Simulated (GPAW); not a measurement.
# AlAs: plasmons and their dispersion

What would EELS show for AlAs at finite q?

Method: DFT, PBE, plane-wave PAW (GPAW data sets), scalar-relativistic, RPA, finite momentum transfer, in GPAW 26.7.0.

## (1) Starting point

The structure is cubic, space group F-43m (No. 216). The conventional cell has a = 5.661 Å, b = 5.661 Å, c = 5.661 Å, α = 90.00°, β = 90.00°, γ = 90.00°. Nearest to As lie 4 Al at 2.45 Å. Nearest to Al lie 4 As at 2.45 Å. Farther neighbours are not listed.

Coordinates:

```xyz
2
Lattice="0.0000 2.8304 2.8304 2.8304 0.0000 2.8304 2.8304 2.8304 0.0000" Properties=species:S:1:pos:R:3 pbc="T T T"
As    4.2456    4.2456    4.2456
Al    0.0000    0.0000    0.0000
```

## (2) Loss at finite momentum

At finite momentum transfer the loss function −Im 1/ε shows plasmons and single-particle transitions.

eels.py

```python
import numpy as np
from gpaw.response.df import DielectricFunction

df = DielectricFunction('full.gpw', frequencies={'type': 'nonlinear', 'domega0': 0.03, 'omega2': 8},
                        ecut=50,
                        eta=0.15,
                        nbands=27,
                        txt='df.txt')
for i, q_c in enumerate([[0.0909090909, 0.0000000000, 0.0000000000], [0.1818181818, 0.0000000000, 0.0000000000], [0.2727272727, 0.0000000000, 0.0000000000], [0.3636363636, 0.0000000000, 0.0000000000]]):
    df.get_eels_spectrum(xc='RPA', q_c=np.array(q_c), filename=f'eels_{i}.csv')
```

Launch:

```sh
$ OMP_NUM_THREADS=1 python eels.py
```

Numbers of over 12 decimals in the logs are rounded to 6 here.

Log:

```text
Using integrator: PointIntegrator
NonLinearFrequencyDescriptor(from 0.000 to 47.973 eV, 460 points)
Nonperiodic BCs:  [False False False]
Using integrator: PointIntegrator
NonLinearFrequencyDescriptor(from 0.000 to 47.973 eV, 460 points)
Nonperiodic BCs:  [False False False]

Calculating chi0 body with:
    Ground state adapter containing:
    Number of spins: 1
    Number of kpoints: 1331
    Number of irreducible kpoints: 56
    Number of completely occupied states: 4
    Number of partially occupied states: 4

    Linear response parametrization:
    q_c: [0.0909090909, 0.0, 0.0]
    Number of frequency points: 460
    Planewave cutoff: 50.0
    Number of bands: 27
    Number of planewaves: 36
    Broadening (eta): 0.15

Integrating chi0 body.

Symmetries of q_c:
    Direct symmetries (Uq -> q): 6
    Indirect symmetries (TUq -> q): 0
In total 6 allowed symmetries.

286 groups of equivalent kpoints. 78.512397% reduction.

Integral kind: spectral function
```

The job ended after 24 s (1 thread of Intel Xeon 6975P-C (Granite Rapids), shared host; peak memory 0.23 GiB).

Numbers from this step:

```
centre of weight of the strongest loss peak in the window : 15.93 eV
```

The momentum lies along (-0.58, 0.58, 0.58); shown as far as the bands summed reach, 27 eV. Loss function −Im 1/ε(q,E) against energy loss; read off at these points:

| energy loss (eV) | q = 0.17 Å⁻¹ | q = 0.35 Å⁻¹ | q = 0.52 Å⁻¹ | q = 0.70 Å⁻¹ |
| --- | --- | --- | --- | --- |
| 0.0 | 0 | 0 | 0 | 0 |
| 1.0 | 0.00159 | 0.00142 | 0.00126 | 0.00110 |
| 2.0 | 0.00370 | 0.00319 | 0.00283 | 0.00252 |
| 3.0 | 0.0133 | 0.00806 | 0.00898 | 0.00810 |
| 4.0 | 0.0407 | 0.0375 | 0.0228 | 0.0188 |
| 5.0 | 0.0722 | 0.0606 | 0.0443 | 0.0414 |
| 6.0 | 0.0969 | 0.0839 | 0.0778 | 0.0632 |
| 7.0 | 0.136 | 0.131 | 0.110 | 0.0942 |
| 8.0 | 0.218 | 0.203 | 0.142 | 0.142 |
| 9.0 | 0.251 | 0.215 | 0.240 | 0.200 |
| 10.0 | 0.296 | 0.336 | 0.254 | 0.200 |
| 11.0 | 0.407 | 0.357 | 0.347 | 0.316 |
| 12.0 | 0.551 | 0.557 | 0.569 | 0.414 |
| 13.0 | 0.923 | 0.883 | 0.804 | 0.741 |
| 14.0 | 2.00 | 1.56 | 1.23 | 1.01 |
| 15.0 | 2.81 | 2.34 | 1.86 | 1.24 |
| 15.8 | 3.21 | 2.87 | 2.08 | 1.43 |
| 16.0 | 3.13 | 2.74 | 2.13 | 1.46 |
| 17.0 | 2.71 | 3.01 | 2.69 | 2.09 |
| 17.2 | 2.61 | 2.80 | 2.76 | 2.08 |
| 17.5 | 2.28 | 2.31 | 2.49 | 2.30 |
| 18.0 | 1.87 | 1.99 | 2.16 | 2.17 |
| 19.0 | 1.38 | 1.54 | 1.74 | 2.06 |
| 20.0 | 0.986 | 1.15 | 1.46 | 1.74 |
| 21.0 | 0.635 | 0.745 | 1.01 | 1.30 |
| 22.0 | 0.511 | 0.581 | 0.747 | 1.02 |
| 23.0 | 0.399 | 0.491 | 0.614 | 0.746 |
| 24.0 | 0.343 | 0.420 | 0.495 | 0.589 |
| 25.0 | 0.364 | 0.377 | 0.384 | 0.418 |
| 26.0 | 0.335 | 0.317 | 0.321 | 0.358 |
| 27.0 | 0.253 | 0.235 | 0.232 | 0.252 |

The loss function −Im 1/ε(q,E) (q = 0.17 Å⁻¹) has its highest peak at 15.8 eV.

## (3) Outcome

- centre of weight of the strongest loss peak in the window (loss at finite momentum, q = 0.17 per Å): 15.9 eV

What this shows: At q = 0.17 Å⁻¹ the loss function has distinct maxima near 15.8 eV. Loss at finite momentum: the centre of weight of the main loss peak, taken over the points above half height, moves from 15.9 eV at q = 0.17 Å⁻¹ to 18.2 eV at 0.70 Å⁻¹. Heights and fine structure depend on the k-mesh and the broadening typed. The window ends at 27 eV, and stronger loss can lie above it. Excitons are missing, and the PBE gap sets the onset of loss too low as a rule.

[Machine, clock and banner lines and Python warnings are left out of the logs.]

[Logs are printed without paths, hosts, clocks, repeated set-up lines and the standing remarks that a program may print on its own settings, such as how far it seeks lower states.]

[Hosts, paths, dates, database ids (printed as entryN), source tags and the programs' standing remarks are cut or masked in the printed files.]
